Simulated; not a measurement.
**H (Cmcm, 4 atoms in the cell): relaxing the cell for a phonon run**

Wanted: the relaxed cell of H (Cmcm, 4 atoms in the cell).

Method: DFT r2SCAN, scalar-relativistic, plane waves, PAW.

**1. Starting point**

Symmetry: Cmcm, No. 63, orthorhombic system. Conventional cell: a = 3.297 Å, b = 5.463 Å, c = 6.314 Å, α = 90.00°, β = 90.00°, γ = 90.00°. Nearest to H lie 1 H at 0.74 Å.

**2. Probe on a coarse mesh**

First a cheap look: the gap decides the mesh and the occupations, the pressure tells how far the cell has to move.

Contents of input.yaml:

```yaml
crystal:
  lattice:
    - [1.64853186, -2.73168823, 0.0]
    - [1.64853186, 2.73168823, 0.0]
    - [0.0, 0.0, 6.31376862]
  atoms:
    - { symbol: H, position: [0.5678085, 0.4321915, 0.99951495] }
    - { symbol: H, position: [0.4321915, 0.5678085, 0.00048505] }
    - { symbol: H, position: [0.4321915, 0.5678085, 0.49951495] }
    - { symbol: H, position: [0.5678085, 0.4321915, 0.50048505] }
kpoints:
  mp_grid: { grid: [6, 6, 4] }
hamiltonian:
  xc: r2scan
scf:
  occupations: { method: gaussian, width: 0.1 }
output:
  forces: true
  stress: true
  eigenvalues: true
```

On the command line:

```sh
$ dft run input.yaml --threads 4 --pin off --max-ram 7168MiB --backend cpu --events-out ev --progress --plain --runs-dir out
```

Numbers of over 12 decimals in the logs are rounded to 6 here.

Output:

```text
Engine: dft, aarch64-unknown-linux-gnu
Pseudopotentials: kind: paw
Pseudopotential: H, paw, valence charge 1, recommended cutoff 500 eV (meta_gga), H.paw
Functional definition: r2SCAN
  parameter k0 = 0.174
  parameter k1 = 0.065
  parameter a1 = 4.9479
  exchange = r2scan_x(k0 = k0, k1 = k1, a1 = a1)
  correlation = r2scan_c
Crystal: 4 atoms, lattice volume = 56.865 Å³
[...]
0.000000       0.000000       0.235291
  P = ⅓ Tr σ = 0.2374 GPa (2.374 kbar)
--- Band table (eV; the first three rows and the last of 39) ---
  k-point 0: bands = ["-10.7602", "-10.0733", "1.2925", "4.5222", "8.6765", "9.4854"]
  k-point 1: bands = ["-10.6699", "-10.1857", "1.7249", "4.0173", "8.7808", "9.3497"]
  k-point 2: bands = ["-10.4386", "-10.4386", "2.8269", "2.8269", "9.0499", "9.0499"]
  k-point 38: bands = ["-9.1249", "-9.1249", "0.9323", "0.9323", "7.0809", "7.0809"]
[key lines of the parts left out:]
SCF converged after 6 iterations
Free energy (F): -63.748504 eV
Fermi energy:    -4.346724 eV
```

It took 0.6 s on 4 threads of Arm Neoverse V2, shared host; peak memory 0.28 GiB; 2 s of CPU time.

A gap read on the k-mesh alone can miss the band edges.

This step gave:

* pressure: 0.2374 GPa
* gap on the k-mesh: 9.076 eV
* volume per atom: 14.22 Å³
* direct gap on mesh: 9.076 eV

The coarse mesh shows a gap of 9.08 eV and a pressure of 0.2 GPa.

**3. Relaxation, k-mesh 8×8×4**

The cell and atoms are relaxed, since residual forces and stress would shift the frequencies.

input.yaml, the sections that differ from step 2:

```yaml
kpoints:
  mp_grid: { grid: [8, 8, 4] }
scf:
  occupations: { method: gaussian, width: 0.02 }
output:
  forces: true
  stress: true
  eigenvalues: true
  write_density: true
  write_potential: true
  elf: true
  volumetric_format: npy
relax:
  adjacent_minimum: "off"
  f_tol: 0.005
  max_steps: 80
  cell: { stress_tol: 0.05 }
# crystal, hamiltonian: as in step 2
```

Output:

```text
[...]
Crystal: 4 atoms, lattice volume = 56.865 Å³
Basis set: ecut = 500 eV, 1425 PW (Γ), exchange–correlation on 96×96×192 points (64 copies of the dense FFT grid, shifted against one another)
Bands: 6, of which v1, the nominal top of the filled ones, is band 2 counted from 1 (1 counted from 0)
Symmetry: 8 space group operations
[...]
k-points: 63 of 256
[...]
SCF iter   1: F=—  HF=-63.862002 eV  |F-HF|=—  |Δ(HF+E_count)|=         —  Δρ=1.37e-3  dr2=5.39e-4  dr2_τ=2.54e-2  ethr=1.77e-3  ⟨swp⟩=4.2  Hψ=3115  notcnv=0
[...]
SCF iter   6: F=-63.748498 eV  HF=-63.748498 eV  |F-HF|=2.05e-9  |Δ(HF+E_count)|=   1.28e-8  Δρ=7.38e-7  dr2=1.19e-10  dr2_τ=3.58e-11  ethr=3.78e-11  ⟨swp⟩=3.9  Hψ=1434  notcnv=0
SCF 1 converged in 6 iterations: F = -63.748498 eV  dr2 = 1.19e-10
[...]
relax step   1: F+E_penalty+E_count = -63.74849754 eV  Δ(F+E_penalty+E_count) = +0.000e0 eV  max|allowed force component| = 4.873e-3 eV/Å  Δτ_max = 0.0000 Å  P = +0.237 GPa  Ω = 56.865 Å³  (6 SCF iters, dr2 threshold 1.00e-7 eV, accepted)
Crystal: 4 atoms, lattice volume = 57.812 Å³
Basis set: ecut = 500 eV, 1439 PW (Γ), exchange–correlation on 96×96×192 points (64 copies of the dense FFT grid, shifted against one another)
[...]
iter 1 solved again at ethr=1.39e-5 eV; its pass at ethr=3.10e-3 eV (dr2=5.55e-4 eV) is discarded
[...]
SCF iter   4: F=-63.749580 eV  HF=-63.749580 eV  |F-HF|=2.18e-8  |Δ(HF+E_count)|=   1.75e-6  Δρ=4.65e-6  dr2=5.48e-9  dr2_τ=7.71e-10  ethr=3.95e-9  ⟨swp⟩=9.8  Hψ=2681  notcnv=0
SCF 2 converged in 4 iterations: F = -63.749580 eV  dr2 = 5.48e-9
[...]
relax step   2: F+E_penalty+E_count = -63.74957988 eV  Δ(F+E_penalty+E_count) = -1.082e-3 eV  max|allowed force component| = 1.523e-3 eV/Å  Δτ_max = 0.0020 Å  P = +0.211 GPa  Ω = 57.812 Å³  energy of the carried Pulay correction = -2.183e-4 eV  (4 SCF iters, dr2 threshold 1.58e-7 eV, accepted)
Crystal: 4 atoms, lattice volume = 66.309 Å³
Basis set: ecut = 500 eV, 1673 PW (Γ), exchange–correlation on 96×96×192 points (64 copies of the dense FFT grid, shifted against one another)
[...]
SCF iter   5: F=-63.754737 eV  HF=-63.754737 eV  |F-HF|=2.84e-8  |Δ(HF+E_count)|=   2.38e-6  Δρ=2.70e-6  dr2=1.62e-9  dr2_τ=7.81e-10  ethr=2.89e-9  ⟨swp⟩=9.8  Hψ=3181  notcnv=0
SCF 3 converged in 5 iterations: F = -63.754737 eV  dr2 = 1.62e-9
[...]
relax step   3: F+E_penalty+E_count = -63.75473687 eV  Δ(F+E_penalty+E_count) = -5.157e-3 eV  max|allowed force component| = 6.017e-2 eV/Å  Δτ_max = 0.0173 Å  P = +0.139 GPa  Ω = 66.309 Å³  energy of the carried Pulay correction = -2.030e-3 eV  (5 SCF iters, dr2 threshold 1.16e-7 eV, accepted)
[... from here on, the SCF cycles and remarks between the steps are left out ...]
relax step   4: F+E_penalty+E_count = -63.75502738 eV  Δ(F+E_penalty+E_count) = -2.905e-4 eV  max|allowed force component| = 3.226e-2 eV/Å  Δτ_max = 0.0078 Å  P = +0.045 GPa  Ω = 70.990 Å³  energy of the carried Pulay correction = -2.928e-3 eV  (5 SCF iters, dr2 threshold 2.26e-7 eV, accepted)
relax step   5: F+E_penalty+E_count = -63.75494638 eV  Δ(F+E_penalty+E_count) = +8.100e-5 eV  max|allowed force component| = 9.563e-3 eV/Å  Δτ_max = 0.0014 Å  P = -0.010 GPa  Ω = 71.733 Å³  energy of the carried Pulay correction = -3.067e-3 eV  (4 SCF iters, dr2 threshold 6.51e-8 eV, accepted)
relax step   6: F+E_penalty+E_count = -63.75492014 eV  Δ(F+E_penalty+E_count) = +2.625e-5 eV  max|allowed force component| = 9.858e-4 eV/Å  Δτ_max = 0.0011 Å  P = -0.002 GPa  Ω = 71.914 Å³  energy of the carried Pulay correction = -3.101e-3 eV  (4 SCF iters, dr2 threshold 5.72e-9 eV, accepted)
relax step   7: F+E_penalty+E_count = -63.75490097 eV  Δ(F+E_penalty+E_count) = +1.917e-5 eV  max|allowed force component| = 2.900e-3 eV/Å  Δτ_max = 0.0057 Å  P = -0.001 GPa  Ω = 72.161 Å³  energy of the carried Pulay correction = -3.151e-3 eV  (5 SCF iters, accepted)
relax step   8: F+E_penalty+E_count = -63.75492168 eV  Δ(F+E_penalty+E_count) = -2.071e-5 eV  max|allowed force component| = 3.626e-3 eV/Å  Δτ_max = 0.0059 Å  P = -0.009 GPa  Ω = 72.270 Å³  energy of the carried Pulay correction = -3.174e-3 eV  (5 SCF iters, accepted)
relax step   9: F+E_penalty+E_count = -63.75496089 eV  Δ(F+E_penalty+E_count) = -3.921e-5 eV  max|allowed force component| = 1.202e-2 eV/Å  Δτ_max = 0.0061 Å  P = -0.019 GPa  Ω = 72.341 Å³  energy of the carried Pulay correction = -3.192e-3 eV  (5 SCF iters, accepted)
relax step  10: F+E_penalty+E_count = -63.75502443 eV  Δ(F+E_penalty+E_count) = -6.354e-5 eV  max|allowed force component| = 1.662e-2 eV/Å  Δτ_max = 0.0052 Å  P = -0.024 GPa  Ω = 72.308 Å³  energy of the carried Pulay correction = -3.190e-3 eV  (4 SCF iters, dr2 threshold 9.02e-9 eV, accepted)
relax step  11: F+E_penalty+E_count = -63.75509321 eV  Δ(F+E_penalty+E_count) = -6.878e-5 eV  max|allowed force component| = 1.990e-2 eV/Å  Δτ_max = 0.0047 Å  P = -0.027 GPa  Ω = 72.257 Å³  energy of the carried Pulay correction = -3.185e-3 eV  (3 SCF iters, dr2 threshold 1.73e-8 eV, accepted)
relax step  12: F+E_penalty+E_count = -63.75516809 eV  Δ(F+E_penalty+E_count) = -7.487e-5 eV  max|allowed force component| = 2.051e-2 eV/Å  Δτ_max = 0.0039 Å  P = -0.027 GPa  Ω = 72.169 Å³  energy of the carried Pulay correction = -3.173e-3 eV  (3 SCF iters, dr2 threshold 2.48e-8 eV, accepted)
relax step  13: F+E_penalty+E_count = -63.75522919 eV  Δ(F+E_penalty+E_count) = -6.110e-5 eV  max|allowed force component| = 2.504e-2 eV/Å  Δτ_max = 0.0040 Å  P = -0.032 GPa  Ω = 72.153 Å³  energy of the carried Pulay correction = -3.174e-3 eV  (3 SCF iters, dr2 threshold 2.63e-8 eV, accepted)
relax step  14: F+E_penalty+E_count = -63.47958432 eV  Δ(F+E_penalty+E_count) = +2.756e-1 eV  max|allowed force component| = 2.132e0 eV/Å  Δτ_max = 0.1749 Å  P = -3.371 GPa  Ω = 68.830 Å³  energy of the carried Pulay correction = -2.748e-3 eV  (6 SCF iters, dr2 threshold 3.92e-8 eV, rejected (line search))
relax step  15: F+E_penalty+E_count = -63.75776045 eV  Δ(F+E_penalty+E_count) = -2.531e-3 eV  max|allowed force component| = 5.671e-3 eV/Å  Δτ_max = 0.0973 Å  P = -0.013 GPa  Ω = 71.820 Å³  energy of the carried Pulay correction = -3.150e-3 eV  (6 SCF iters, accepted)
relax step  16: F+E_penalty+E_count = -63.64564323 eV  Δ(F+E_penalty+E_count) = +1.121e-1 eV  max|allowed force component| = 1.380e0 eV/Å  Δτ_max = 0.0973 Å  P = -2.158 GPa  Ω = 71.057 Å³  energy of the carried Pulay correction = -3.046e-3 eV  (6 SCF iters, dr2 threshold 2.01e-9 eV, rejected (line search))
relax step  17: F+E_penalty+E_count = -63.75872251 eV  Δ(F+E_penalty+E_count) = -9.621e-4 eV  max|allowed force component| = 3.756e-3 eV/Å  Δτ_max = 0.0399 Å  P = -0.004 GPa  Ω = 71.411 Å³  energy of the carried Pulay correction = -3.087e-3 eV  (7 SCF iters, accepted)
relax step  18: F+E_penalty+E_count = -63.76480037 eV  Δ(F+E_penalty+E_count) = -6.078e-3 eV  max|allowed force component| = 2.381e-3 eV/Å  Δτ_max = 0.0000 Å  P = +0.067 GPa  Ω = 71.411 Å³  stress off target by 9.25e-2 GPa  SCF on the basis re-selected at this cell (its energy is not comparable with the rows above)  (9 SCF iters)
relax step  19: F+E_penalty+E_count = -63.76526682 eV  Δ(F+E_penalty+E_count) = -4.665e-4 eV  max|allowed force component| = 6.274e-2 eV/Å  Δτ_max = 0.0239 Å  P = -0.024 GPa  Ω = 73.308 Å³  energy of the carried Pulay correction = -3.131e-4 eV  (5 SCF iters, dr2 threshold 2.14e-8 eV, accepted)
relax step  20: F+E_penalty+E_count = -63.75950334 eV  Δ(F+E_penalty+E_count) = +5.763e-3 eV  max|allowed force component| = 3.997e-1 eV/Å  Δτ_max = 0.0120 Å  P = +0.547 GPa  Ω = 76.126 Å³  energy of the carried Pulay correction = -8.270e-4 eV  (5 SCF iters, dr2 threshold 2.46e-7 eV, rejected (line search))
relax step  21: F+E_penalty+E_count = -63.76567123 eV  Δ(F+E_penalty+E_count) = -4.044e-4 eV  max|allowed force component| = 1.430e-2 eV/Å  Δτ_max = 0.0080 Å  P = +0.032 GPa  Ω = 74.824 Å³  energy of the carried Pulay correction = -5.836e-4 eV  (6 SCF iters, accepted)
relax step  22: F+E_penalty+E_count = -63.76584807 eV  Δ(F+E_penalty+E_count) = -1.768e-4 eV  max|allowed force component| = 1.876e-3 eV/Å  Δτ_max = 0.0051 Å  P = +0.046 GPa  Ω = 76.453 Å³  energy of the carried Pulay correction = -8.945e-4 eV  (5 SCF iters, accepted)
relax step  23: F+E_penalty+E_count = -63.76591378 eV  Δ(F+E_penalty+E_count) = -6.571e-5 eV  max|allowed force component| = 9.736e-3 eV/Å  Δτ_max = 0.0083 Å  P = +0.021 GPa  Ω = 78.999 Å³  energy of the carried Pulay correction = -1.423e-3 eV  (5 SCF iters, dr2 threshold 1.26e-8 eV, accepted)
relax step  24: F+E_penalty+E_count = -63.76544985 eV  Δ(F+E_penalty+E_count) = +4.639e-4 eV  max|allowed force component| = 6.402e-2 eV/Å  Δτ_max = 0.0078 Å  P = +0.095 GPa  Ω = 83.100 Å³  energy of the carried Pulay correction = -2.385e-3 eV  (6 SCF iters, accepted)
relax step  25: F+E_penalty+E_count = -63.76494138 eV  Δ(F+E_penalty+E_count) = +5.085e-4 eV  max|allowed force component| = 1.975e-2 eV/Å  Δτ_max = 0.0108 Å  P = +0.029 GPa  Ω = 86.461 Å³  energy of the carried Pulay correction = -3.280e-3 eV  (5 SCF iters, dr2 threshold 2.56e-7 eV, accepted)
relax step  26: F+E_penalty+E_count = -63.76458513 eV  Δ(F+E_penalty+E_count) = +3.563e-4 eV  max|allowed force component| = 2.545e-3 eV/Å  Δτ_max = 0.0035 Å  P = -0.001 GPa  Ω = 87.857 Å³  energy of the carried Pulay correction = -3.681e-3 eV  (5 SCF iters, accepted)
Basis set: ecut = 500 eV, 2223 PW (Γ), exchange–correlation on 108×108×240 points (64 copies of the dense FFT grid, shifted against one another)
[...]
SCF iter   9: F=-63.769667 eV  HF=-63.769667 eV  |F-HF|=1.22e-11  |Δ(HF+E_count)|=  6.15e-10  Δρ=7.82e-8  dr2=6.46e-12  dr2_τ=8.97e-14  ethr=1.00e-12  ⟨swp⟩=3.9  Hψ=1436  notcnv=0
the search or the solves at the SCF's close seem to have found levels that the self-consistency loop had missed (the run counts 1). By its estimate they hold under 1e-12 electrons; where the run keeps them, the occupations were computed again with them
SCF 27 converged in 9 iterations: F = -63.769667 eV  dr2 = 6.46e-12
relax step  27: F+E_penalty+E_count = -63.76966737 eV  Δ(F+E_penalty+E_count) = -5.082e-3 eV  max|allowed force component| = 2.914e-3 eV/Å  Δτ_max = 0.0000 Å  P = +0.029 GPa  Ω = 87.857 Å³  stress off target by 4.61e-2 GPa  SCF on the basis re-selected at this cell (its energy is not comparable with the rows above)  (9 SCF iters)
[...]
WARN: The input density's exchange-correlation potential varies sharply where the density is thin. Do not read a vacuum level from v_tot or v_xc, or from such a field of the output density. On a cell that repeats whose density bears no net charge and no dipole along the vacuum's axis use v_es (v_loc + v_h of the components); under efield.dipole_correction with no amplitude use v_es + v_field, which holds any external [...]
SCF converged after 9 iterations
Free energy (F): -63.769667 eV
[...]
Internal energy: -63.769667 eV  (E = F + TS)
E sigma→0 (E₀):  -63.769667 eV
Fermi energy:    -4.622885 eV
[...]
--- Forces (eV/Å), atoms counted from 1 ---
  atom   1  H     -0.00000000     0.00135002     0.00291421
  atom   2  H      0.00000000    -0.00135002    -0.00291421
  atom   3  H      0.00000000    -0.00135002     0.00291421
  atom   4  H     -0.00000000     0.00135002    -0.00291421
  max |Σ_I F_I| component: 0.00e0 eV/Å
--- Stress (GPa, compression-positive) ---
        0.024991      -0.000000       0.000000
       -0.000000       0.017270      -0.000000
        0.000000      -0.000000       0.046113
  P = ⅓ Tr σ = 0.0295 GPa (0.295 kbar)
--- Band table (eV; the first three rows and the last of 63) ---
[...]
--- Relaxed structure (25 steps of the walk, 22 accepted, 2 SCFs on fresh bases) ---
  F+E_penalty+E_count = -63.76966737 eV   max|allowed force component| = 2.914e-3 eV/Å   (the final SCF, on the basis selected at the relaxed cell)
  cell:  # Å, volume = 87.8569 Å³
    - [1.885579, -3.145523, 0.0]
    - [1.885579, 3.145523, 0.0]
    - [0.0, 0.0, 7.406420]
  atoms:
    - { symbol: H, position: [0.545179, 0.454821, 0.967866] }
    - { symbol: H, position: [0.454821, 0.545179, 0.032134] }
    - { symbol: H, position: [0.454821, 0.545179, 0.467866] }
    - { symbol: H, position: [0.545179, 0.454821, 0.532134] }
```

Elapsed: 26 s, on 4 threads; peak memory 0.39 GiB; 98 s of CPU time.

Step by step (22 of 27):

```csv
step,energy less that of the first step (eV),largest force component (eV/Å),pressure (GPa),volume (Å³)
1,0.0000,0.0049,0.24,56.87
2,-0.0011,0.0015,0.21,57.81
3,-0.0062,0.0602,0.14,66.31
5,-0.0064,0.0096,-0.01,71.73
6,-0.0064,0.0010,0.00,71.91
7,-0.0064,0.0029,0.00,72.16
8,-0.0064,0.0036,-0.01,72.27
10,-0.0065,0.0166,-0.02,72.31
11,-0.0066,0.0199,-0.03,72.26
12,-0.0067,0.0205,-0.03,72.17
13,-0.0067,0.0250,-0.03,72.15
15,-0.0093,0.0057,-0.01,71.82
16,0.1029,1.3801,-2.16,71.06
17,-0.0102,0.0038,0.00,71.41
18*,-0.0163,0.0024,0.07,71.41
20,-0.0110,0.3997,0.55,76.13
21,-0.0172,0.0143,0.03,74.82
22,-0.0174,0.0019,0.05,76.45
23,-0.0174,0.0097,0.02,79.00
25,-0.0164,0.0197,0.03,86.46
26,-0.0161,0.0025,0.00,87.86
27*,-0.0212,0.0029,0.03,87.86
```

Relaxation steps marked * repeat the geometry before them on a plane-wave basis chosen anew for their cell, so energy and pressure can jump there. Other such steps can lie between the rows shown. Relaxation steps 14, 16, 20 were tried and not accepted.

The run keeps the 8 symmetry operations that it works with, so distortions that break them were not tested.

```csv
cell as run,before,after,change
a (Å),3.191,3.667,+14.9 %
b (Å),3.191,3.667,+14.9 %
c (Å),6.314,7.406,+17.3 %
γ (°),117.78,118.12,+0.3 %
volume (Å³/atom),14.22,21.96,+54.5 %
```

The atoms that moved most (Å, as changes of fractional coordinates times the final cell):

```csv
atom,dx,dy,dz,length
H1,0.000,0.142,-0.234,0.274
H4,0.000,0.142,0.234,0.274
H2,0.000,-0.142,0.234,0.274
H3,0.000,-0.142,-0.234,0.274
```

Numbers from this step:

| Property | Result |
| --- | --- |
| pressure | 0.02946 GPa |
| gap on the k-mesh | 10.20 eV |
| volume per atom | 21.96 Å³ |
| direct gap on mesh | 10.41 eV |

Electrostatic potential energy in the ac plane of the cell as run, not the conventional one, at fractional y = 0.455, with atoms of H within 0.2 Å of it. With pseudopotentials it is smooth inside the atoms' cores, unlike the true potential.

Ten even steps from '0' (-26 eV) to '9' (1 eV), each cell a mean:
```
99999830038999
99999963268999
99999998889999
99999999999999
99999999999999
99999999999999
99999999999999
99999999999999
99999999899999
99999985579999
99999840048999
99998510048999
99997103789999
99998657999999
99999899999999
99999999999999
99999999999999
99999999999999
99999999999999
99999999999999
99999999999999
99998778999999
99997215799999
99998301268999
```
Columns run along a (3.7 Å; values clipped at the 3rd and 97th percentile), rows up along c (7.4 Å). Atoms in or near the plane, at fractional coordinates: H at (0.55, 0.97), H at (0.55, 0.53).

ELF in the ac plane of the cell as run, not the conventional one, at fractional y = 0.455, with atoms of H within 0.2 Å of it. It is the smooth field of the valence electrons, not physical close to the nuclei.

Ten even steps from '0' (0.00 × 1e-1) to '9' (9.96 × 1e-1), each cell a mean:
```
02899999999940
01799999999940
00599999999830
00268999998510
00001223221000
00000000000000
00000000000000
00146778776300
00499999999820
01799999999940
02899999999940
02999999999940
03999999999930
02999999999820
02899999999610
00488999987200
00012222210000
00000000000000
00000000000000
00257787764100
01799999999500
02899999999810
03999999999930
03999999999940
```
Columns run along a (3.7 Å), rows up along c (7.4 Å). Atoms in or near the plane, at fractional coordinates: H at (0.55, 0.97), H at (0.55, 0.53).

Valence density in the ac plane of the cell as run, not the conventional one, at fractional y = 0.455, with atoms of H within 0.2 Å of it. It is the smooth field of the valence electrons, not physical close to the nuclei.

Ten steps, logarithmic in the rise over the least value, from '0' (0.0 e/Å³) to '9' (1.7 e/Å³), each cell a mean:
```
01245789975310
00134678764210
00012345542100
00001223221000
00000011100000
00000000000000
00000000000000
00001122211000
00012344432100
00123567653210
01235789975210
01246899975310
01246898764210
01235777643100
00123454432100
00012222211000
00000111000000
00000000000000
00000000000000
00011122110000
00123344321000
00134666542100
01246888754210
01246899875210
```
Columns run along a (3.7 Å), rows up along c (7.4 Å). Atoms in or near the plane, at fractional coordinates: H at (0.55, 0.97), H at (0.55, 0.53).

In this step the volume went from 14.22 to 21.96 Å³/atom.

(Part 1 of 2 ends here.)

[Logs are printed without paths, hosts, clocks, repeated set-up lines and the standing remarks that a program may print on its own settings, such as how far it seeks lower states.]

[Hosts, paths, dates, database ids (printed as entryN), source tags and the programs' standing remarks are cut or masked in the printed files.]
